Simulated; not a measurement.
# Li_i (void) (+1) in a 54-atom cell of CaO (Fm-3m)

Wanted: the geometry of Li_i (void) at charge +1 in CaO (Fm-3m), and the states that it brings. We take a cell of 54 host atoms with 1 Li put in.

Method: plane-wave PAW DFT, r2SCAN; relaxation and single points of a defect supercell at fixed charge in a uniform background.

**1. The structure**

The cell holds 55 atoms: 27 Ca, 27 O and 1 Li. Cell: a = 10.173 Å, b = 10.173 Å, c = 10.173 Å, α = 60.0°, β = 60.0°, γ = 60.0°. It derives from CaO (space group Fm-3m). Nearest the centre at fractional (0.083, 0.750, 0.750): Li55 at 0.00 Å, O54 at 2.08 Å, Ca17 at 2.08 Å, Ca5 at 2.08 Å, O16 at 2.08 Å, O12 at 2.08 Å, Ca13 at 2.08 Å, Ca35 at 2.08 Å. The cell carries charge +1.

Structure file:

```xyz
55
Lattice="0.0000 7.1931 7.1931 7.1931 0.0000 7.1931 7.1931 7.1931 0.0000" Properties=species:S:1:pos:R:3 pbc="T T T"
Ca    0.0000    0.0000    0.0000
O     2.3977    2.3977    2.3977
Ca    2.3977    2.3977    0.0000
O     4.7954    4.7954    2.3977
Ca    4.7954    4.7954    0.0000
O     7.1931    7.1931    2.3977
Ca    2.3977    0.0000    2.3977
O     4.7954    2.3977    4.7954
Ca    4.7954    2.3977    2.3977
O     7.1931    4.7954    4.7954
Ca    7.1931    4.7954    2.3977
O     9.5908    7.1931    4.7954
Ca    4.7954    0.0000    4.7954
O     7.1931    2.3977    7.1931
Ca    7.1931    2.3977    4.7954
O     9.5908    4.7954    7.1931
Ca    9.5908    4.7954    4.7954
O    11.9885    7.1931    7.1931
Ca    0.0000    2.3977    2.3977
O     2.3977    4.7954    4.7954
Ca    2.3977    4.7954    2.3977
O     4.7954    7.1931    4.7954
Ca    4.7954    7.1931    2.3977
O     7.1931    9.5908    4.7954
Ca    2.3977    2.3977    4.7954
O     4.7954    4.7954    7.1931
Ca    4.7954    4.7954    4.7954
O     7.1931    7.1931    7.1931
Ca    7.1931    7.1931    4.7954
O     9.5908    9.5908    7.1931
Ca    4.7954    2.3977    7.1931
O     7.1931    4.7954    9.5908
Ca    7.1931    4.7954    7.1931
O     9.5908    7.1931    9.5908
Ca    9.5908    7.1931    7.1931
O    11.9885    9.5908    9.5908
Ca    0.0000    4.7954    4.7954
O     2.3977    7.1931    7.1931
Ca    2.3977    7.1931    4.7954
O     4.7954    9.5908    7.1931
Ca    4.7954    9.5908    4.7954
O     7.1931   11.9885    7.1931
Ca    2.3977    4.7954    7.1931
O     4.7954    7.1931    9.5908
Ca    4.7954    7.1931    7.1931
O     7.1931    9.5908    9.5908
Ca    7.1931    9.5908    7.1931
O     9.5908   11.9885    9.5908
Ca    4.7954    4.7954    9.5908
O     7.1931    7.1931   11.9885
Ca    7.1931    7.1931    9.5908
O     9.5908    9.5908   11.9885
Ca    9.5908    9.5908    9.5908
O    11.9885   11.9885   11.9885
Li   10.7896    5.9942    5.9942
```

Screening for the image-charge correction: ε∞ = 3.85, ε0 = 16.67, computed on the host (DFPT, PBEsol, on the r2SCAN cell), and a cell off the functional's own equilibrium shifts the ionic part.

The cell's shortest repeat is 10.2 Å.

**2. Geometry, r2SCAN**

Each atom starts 0.05 Å or so off its site in a random direction: a symmetric start keeps its symmetry, and would miss off-centre moves and Jahn–Teller distortions. Forces are taken at one point at (¼, ¼, ¼). The cell holds 1 electron fewer than the neutral one, with a uniform background that keeps it neutral on the whole.

File qp1.relax/input.yaml:

```yaml
crystal:
  lattice:
    - [0.0, 2.39769239, 2.39769239]
    - [2.39769239, 0.0, 2.39769239]
    - [2.39769239, 2.39769239, 0.0]
  atoms:
    - { symbol: Ca, position: [0.0, 0.0, 0.0] }
    - { symbol: O, position: [0.5, 0.5, 0.5] }
  supercell: [3, 3, 3]
  defects: [{ interstitial: { symbol: Li, position: [0.083333, 0.75, 0.75] } }]
total_charge: 1
basis:
  ecutwfc: 500
  xc_grid: 2
hamiltonian:
  xc: r2scan
  pseudopotentials: { kind: paw, paw: { folder: soft_1 } }
kpoints:
  mp_grid: { grid: [1, 1, 1], shift: [0.25, 0.25, 0.25] }
scf:
  occupations: { method: fixed }
  max_iter: 60
output:
  forces: true
  charged_corrections: { epsilon: 3.85, static_epsilon: 16.67 }
relax:
  f_tol: 0.02
  max_steps: 80
  random_displacement: { amplitude: 0.05, seed: 1483 }
checkpoint:
  write: "../qp1.relax.run"
  compress: false
  write_wavefunctions: true
  write_every: 100000
```

Run with:

```bash
$ dft run input.yaml --threads 4 --pin off --max-ram 7536MiB --backend cpu --events-out ev --progress --plain --runs-dir out
```

Numbers of over 12 decimals in the logs are rounded to 6 here.

Output:

```text
[... repeated set-up lines and file paths are left out, and long positions are rounded to six places ...]
Engine: dft, aarch64-unknown-linux-gnu
Pseudopotentials: kind: paw
Pseudopotential: Ca, paw, valence charge 10, recommended cutoff 500 eV (meta_gga), soft_1/Ca.paw
Pseudopotential: O, paw, valence charge 6, recommended cutoff 500 eV (meta_gga), soft_1/O.paw
Pseudopotential: Li, paw, valence charge 3, recommended cutoff 500 eV (meta_gga), soft_1/Li.paw
Functional definition: r2SCAN
  parameter k0 = 0.174
  parameter k1 = 0.065
  parameter a1 = 4.9479
  exchange = r2scan_x(k0 = k0, k1 = k1, a1 = a1)
  correlation = r2scan_c
Crystal: 55 atoms, lattice volume = 744.345 Å³
Basis set: ecut = 500 eV, 18883 PW (Γ), exchange–correlation on 150×150×150 points (8 copies of the dense FFT grid, shifted against one another)
Bands: 272, of which v1, the nominal top of the filled ones, is band 217 counted from 1 (216 counted from 0)
Symmetry: 1 space group operations
k-points: 1
Non-local potential: Ca, projectors of the file, l = 0: 3, l = 1: 2, l = 2: 2
Non-local potential: O, projectors of the file, l = 0: 2, l = 1: 2, l = 2: 1
Non-local potential: Li, projectors of the file, l = 0: 3, l = 1: 2, l = 2: 1
PAW form: soft (Blöchl's): semilocal exchange-correlation on the pseudo side does not see the compensation charge
PAW frozen core: Ca, regenerated for the run's functional (the file was generated under x = pbe(κ = 0.804, μ = 0.219515), c = pbe(β = 0.066725))
PAW frozen core: O, regenerated for the run's functional (the file was generated under x = pbe(κ = 0.804, μ = 0.219515), c = pbe(β = 0.066725))
PAW one-centre angular grid: Ca, 302 points (default); XC on 160 Gauss nodes
PAW one-centre angular grid: O, 302 points (default); XC on 160 Gauss nodes
PAW one-centre angular grid: Li, 302 points (default); XC on 295 of its mesh's 2161 points in the sphere
Initial density: superposition of atomic densities (chi_scale 0.1, normalization cell, long waves kept (reshape's long-wave potential 0.10 eV rms))
Initial wavefunctions: pseudopotential atomic-orbital guess
Functional: x = r2scan, c = r2scan; τ floored in thin density (d = 2e-4 eV/Å³)
SCF iter   1: F=—  HF=-64856.135383 eV  |F-HF|=—  |Δ(HF+E_count)|=         —  Δρ=8.79e-2  dr2=5.23e1  dr2_τ=1.28e0  ethr=3.10e-3  ⟨swp⟩=10.0  Hψ=1590  notcnv=0  defer=49
preconditioner: auto → Resta (q_TF=auto, 2.494 Å⁻¹)  ε∞=3.1  [insulator: Δε(μ)=2.872 eV  Ē_g=18.309 eV  n_scr=180 (ndim 8)  ℏωp=26.5 eV  f_vac=0.000  ε∞_Penn≈3.1]
SCF iter   2: F=—  HF=-64850.603760 eV  |F-HF|=—  |Δ(HF+E_count)|=    5.53e0  Δρ=3.68e-2  dr2=1.13e1  dr2_τ=1.61e0  ethr=3.10e-3  ⟨swp⟩=4.0  Hψ=526  notcnv=0  defer=52
SCF iter   3: F=—  HF=-64850.233393 eV  |F-HF|=—  |Δ(HF+E_count)|=   3.70e-1  Δρ=1.81e-2  dr2=2.49e0  dr2_τ=1.83e-1  ethr=2.59e-3  ⟨swp⟩=2.0  Hψ=336  notcnv=0  defer=49
SCF iter   4: F=—  HF=-64851.139107 eV  |F-HF|=—  |Δ(HF+E_count)|=   9.06e-1  Δρ=5.10e-3  dr2=1.93e-1  dr2_τ=1.11e-2  ethr=5.74e-4  ⟨swp⟩=3.0  Hψ=443  notcnv=0  defer=52
SCF iter   5: F=—  HF=-64851.192709 eV  |F-HF|=—  |Δ(HF+E_count)|=   5.36e-2  Δρ=1.64e-3  dr2=1.58e-2  dr2_τ=1.86e-3  ethr=4.44e-5  ⟨swp⟩=3.0  Hψ=413  notcnv=0  defer=53
SCF iter   6: F=—  HF=-64851.191248 eV  |F-HF|=—  |Δ(HF+E_count)|=   1.46e-3  Δρ=4.63e-4  dr2=1.02e-3  dr2_τ=1.87e-4  ethr=3.65e-6  ⟨swp⟩=2.0  Hψ=400  notcnv=0  defer=53
SCF iter   7: F=—  HF=-64851.193393 eV  |F-HF|=—  |Δ(HF+E_count)|=   2.14e-3  Δρ=1.07e-4  dr2=4.83e-5  dr2_τ=9.35e-6  ethr=2.35e-7  ⟨swp⟩=2.0  Hψ=333  notcnv=0  defer=53
SCF iter   8: F=—  HF=-64851.193445 eV  |F-HF|=—  |Δ(HF+E_count)|=   5.24e-5  Δρ=4.59e-5  dr2=1.14e-5  dr2_τ=1.51e-6  ethr=2.30e-9  ⟨swp⟩=5.0  Hψ=897  notcnv=0
SCF iter   9: F=-64851.193444 eV  HF=-64851.193444 eV  |F-HF|=3.32e-8  |Δ(HF+E_count)|=   1.19e-6  Δρ=9.53e-6  dr2=3.62e-7  dr2_τ=8.40e-8  ethr=2.30e-9  ⟨swp⟩=4.0  Hψ=681  notcnv=0
SCF 1 converged in 9 iterations: F = -64851.193444 eV  dr2 = 3.62e-7
  greatest PAW one-centre occupation: 1.000 electrons in one spin orbital (limit 2), on the Li atom at site 54 (counted from 0), in its partial waves of l = 0
relax step   1: F+E_penalty+E_count = -64851.19344406 eV  Δ(F+E_penalty+E_count) = +0.000e0 eV  max|allowed force component| = 2.886e0 eV/Å  Δτ_max = 0.0000 Å  (9 SCF iters, dr2 threshold 1.00e-5 eV, accepted)
[... the SCF cycles and remarks between the steps are left out from here to the last step ...]
relax step   2: F+E_penalty+E_count = -64853.88540581 eV  Δ(F+E_penalty+E_count) = -2.692e0 eV  max|allowed force component| = 8.675e-1 eV/Å  Δτ_max = 0.1921 Å  (6 SCF iters, dr2 threshold 1.00e-4 eV, accepted)
relax step   3: F+E_penalty+E_count = -64854.27547402 eV  Δ(F+E_penalty+E_count) = -3.901e-1 eV  max|allowed force component| = 8.257e-2 eV/Å  Δτ_max = 0.0937 Å  (6 SCF iters, dr2 threshold 4.70e-5 eV, accepted)
relax step   4: F+E_penalty+E_count = -64854.27924747 eV  Δ(F+E_penalty+E_count) = -3.773e-3 eV  max|allowed force component| = 1.036e-2 eV/Å  Δτ_max = 0.0118 Å  (6 SCF iters, dr2 threshold 4.26e-7 eV, accepted)
iter 1 solved again at ethr=1.26e-11 eV; its pass at ethr=3.10e-3 eV (dr2=5.47e-8 eV) is discarded
SCF iter   1: F=—  HF=-64854.279247 eV  |F-HF|=—  |Δ(HF+E_count)|=         —  Δρ=3.71e-6  dr2=5.45e-8  dr2_τ=6.93e-9  ethr=1.26e-11  ⟨swp⟩=1.0  Hψ=694  notcnv=0  defer=49
SCF iter   2: F=-64854.279247 eV  HF=-64854.279247 eV  |F-HF|=1.42e-8  |Δ(HF+E_count)|=   2.55e-8  Δρ=2.06e-6  dr2=1.80e-8  dr2_τ=2.61e-9  ethr=1.26e-11  ⟨swp⟩=3.0  Hψ=574  notcnv=0
SCF 5 converged in 2 iterations: F = -64854.279247 eV  dr2 = 1.80e-8
relax step   5: F+E_penalty+E_count = -64854.27924748 eV  Δ(F+E_penalty+E_count) = -8.898e-9 eV  max|allowed force component| = 1.037e-2 eV/Å  Δτ_max = 0.0000 Å  (2 SCF iters, accepted)
NSCF: frozen V_eff on 1 k-points
the band table was solved once a step of the walk had ended and its energy, with any forces and stress, was formed, with the checks that follow a solve (1245 applications of the Hamiltonian). They found nothing against the state; [...]
iter 1 solved again at ethr=4.14e-12 eV; its pass at ethr=3.10e-3 eV (dr2=1.80e-8 eV) is discarded
SCF iter   1: F=—  HF=-64854.279247 eV  |F-HF|=—  |Δ(HF+E_count)|=         —  Δρ=2.06e-6  dr2=1.80e-8  dr2_τ=2.62e-9  ethr=4.14e-12  ⟨swp⟩=2.0  Hψ=756  notcnv=0
SCF iter   2: F=-64854.279247 eV  HF=-64854.279247 eV  |F-HF|=5.84e-9  |Δ(HF+E_count)|=   1.02e-8  Δρ=1.23e-6  dr2=7.09e-9  dr2_τ=8.18e-10  ethr=4.14e-12  ⟨swp⟩=2.0  Hψ=493  notcnv=0
SCF 6 converged in 2 iterations: F = -64854.279247 eV  dr2 = 7.09e-9
NSCF: frozen V_eff on 1 k-points
the band table was solved once a step of the walk had ended and its energy, with any forces and stress, was formed, with the checks that follow a solve (883 applications of the Hamiltonian). They found nothing against the state; [...]
SCF converged after 2 iterations
Free energy (F): -64854.279247 eV
Harris-Foulkes:  -64854.279247 eV  (|F-HF|=5.84e-9)
Internal energy: -64854.279247 eV  (E = F + TS)
E sigma→0 (E₀):  -64854.279247 eV
Fermi energy:    7.412115 eV
--- Per-component energies (eV) ---
  E_band       = -3088.186233
  E_kinetic    = 11535.179874
  E_local      = -24020.276585  (includes V_loc(G=0)·N_el)
  E_nonlocal   = 3794.808584
  E_hartree    = 7971.651928
  E_xc         = -5408.456655
  E_vxc        = -7701.143198  (∫ρ·V_xc dr)
  E_paw        = -27991.204398  (= ΣΔE_a)
  E_vpaw       = -3112.924535  (= ΣTr[D̂ρ^β])
  E_aug_tail   = 0.007309  (compensation charges beyond the density's cutoff)
  E_vtau       = 472.858313  (kinetic-family band-sum trace: ∫τ·v_τ [+ j·A + Jᵃ·Aᵃ] dr)
  E_ewald      = -30729.168924
  E_core_change = -6.820380  (= ΣΔE_core)
  E_smearing   = -0.000000  (= −TS)
  E_closure    = -0.000000  (closes the sum)
  E_deformation_potential = 19.539114  (in the stress; not in F)
  Σ components = -64854.279247   (vs F -64854.279247, Δ=0.00e0)
--- Forces (eV/Å), atoms counted from 1 ---
  atom   1  Ca     0.00064026    -0.00351572     0.00012865
  atom   2  O     -0.00581510    -0.00088888     0.00298499
  [... 2 atoms left out ...]
  atom   5  Ca    -0.00716786     0.00448489    -0.00211258
  [... 6 atoms left out ...]
  atom  12  O     -0.00513437     0.00926420    -0.00085622
  atom  13  Ca    -0.00663057    -0.00714911     0.00749401
  [... 2 atoms left out ...]
  atom  16  O     -0.00744732    -0.00348853     0.00954322
  atom  17  Ca     0.00318473     0.00713358     0.00911776
  atom  18  O      0.00113302     0.00594925     0.00600787
  [... 16 atoms left out ...]
  atom  35  Ca     0.00733919    -0.01028301    -0.00832718
  [... 12 atoms left out ...]
  atom  48  O      0.00326044    -0.00433547    -0.00169623
  [... 5 atoms left out ...]
  atom  54  O      0.00814931    -0.00780571    -0.00551007
  atom  55  Li    -0.00339958    -0.00497102     0.00224905
  max |Σ_I F_I| component: 4.19e-2 eV/Å
--- Charged-cell corrections in eV (Makov–Payne, q = +1.000 e, ε = 16.670) ---
  F (periodic)     = -64854.279247  (uncorrected; the corrections below are reported, never added to it)
  E_corr1          = +0.137647  (monopole, q²α_M/2εL)
  F Makov-Payne    = -64854.141600  (F + E_corr1; no measured alignment; for a localised charge, not one spread in a band: unchecked)
  no potential alignment in this run, which stands beside a crystal: run the host's input off dft write-host-input, and read the two finished runs by dft place-levels (neither reads a slab, a wire or a sheet, whose cell leaves a vacuum)
--- Band table (eV) ---
  k-point 0: bands = ["-37.8883", "-31.5306", "-31.4952", "-31.4835", [... 264 left out ...] "15.9208", "15.9211", "15.9289", "15.9924"]
--- Relaxed structure (5 steps of the walk, 5 accepted, 0 SCFs on fresh bases) ---
  F+E_penalty+E_count = -64854.27924748 eV   max|allowed force component| = 1.037e-2 eV/Å
  atoms:
    - { symbol: Ca, position: [-0.000140, 0.000339, -0.000457] }
    - { symbol: O, position: [0.166724, 0.167147, 0.166478] }
    [... 2 atoms left out ...]
    - { symbol: Ca, position: [-0.007938, 0.025069, 0.657938] }
    [... 6 atoms left out ...]
    - { symbol: O, position: [0.161697, 0.516007, 0.827620] }
    - { symbol: Ca, position: [-0.007989, 0.658551, 0.024522] }
    [... 2 atoms left out ...]
    - { symbol: O, position: [0.161681, 0.828259, 0.515455] }
    - { symbol: Ca, position: [-0.008029, 0.658497, 0.657816] }
    - { symbol: O, position: [0.161657, 0.828237, 0.827605] }
    [... 16 atoms left out ...]
    - { symbol: Ca, position: [0.358577, 0.658612, 0.657943] }
    [... 12 atoms left out ...]
    - { symbol: O, position: [0.832648, 0.499118, 0.832850] }
    [... 5 atoms left out ...]
    - { symbol: O, position: [0.849505, 0.828238, 0.827649] }
    - { symbol: Li, position: [0.083540, 0.750017, 0.749619] }
```

The job ended after 88 s (4 threads of Arm Neoverse V1, shared host; peak memory 1.9 GiB).

Relaxation path:

```tsv
step	energy less that of the first step (eV)	largest force component (eV/Å)
1	0.0000	2.8860
2	-2.6920	0.8675
3	-3.0820	0.0826
4	-3.0858	0.0104
5	-3.0858	0.0104
```

The atoms that moved most (Å, from the sites as typed, ahead of the random displacement, the mean shift of all atoms taken out):

```tsv
atom	dx	dy	dz	length
Ca17	-0.120	-0.120	-0.121	0.209
Ca13	0.120	0.120	-0.120	0.208
Ca35	-0.119	0.120	0.120	0.207
Ca5	0.120	-0.119	0.119	0.206
O16	0.077	0.077	-0.076	0.133
O18	-0.076	-0.076	-0.077	0.132
O54	-0.076	0.077	0.076	0.131
O12	0.076	-0.076	0.075	0.131
```

The largest force component ends at 0.0104 eV/Å, within the tolerance of 0.02 eV/Å. The energy fell by 3.09 eV, counted from the randomly displaced start.

Neighbours of Li55 at the end:

```tsv
atom	distance (Å)
O12	1.944
O54	1.944
O16	1.945
O18	1.946
Ca17	2.283
Ca13	2.283
Ca35	2.284
Ca5	2.285
```

(Part 1 of 2 ends here.)

[Logs are printed without paths, hosts, clocks, repeated set-up lines and the standing remarks that a program may print on its own settings, such as how far it seeks lower states.]

[Hosts, paths, dates, database ids (printed as entryN), source tags and the programs' standing remarks are cut or masked in the printed files.]

[A defect's name tells the site on which it was built; relaxed atoms can leave that site.]

[For some hosts the program warned that the k-mesh of the response run may be too coarse for force constants and the static dielectric constant; such warnings are not shown here.]
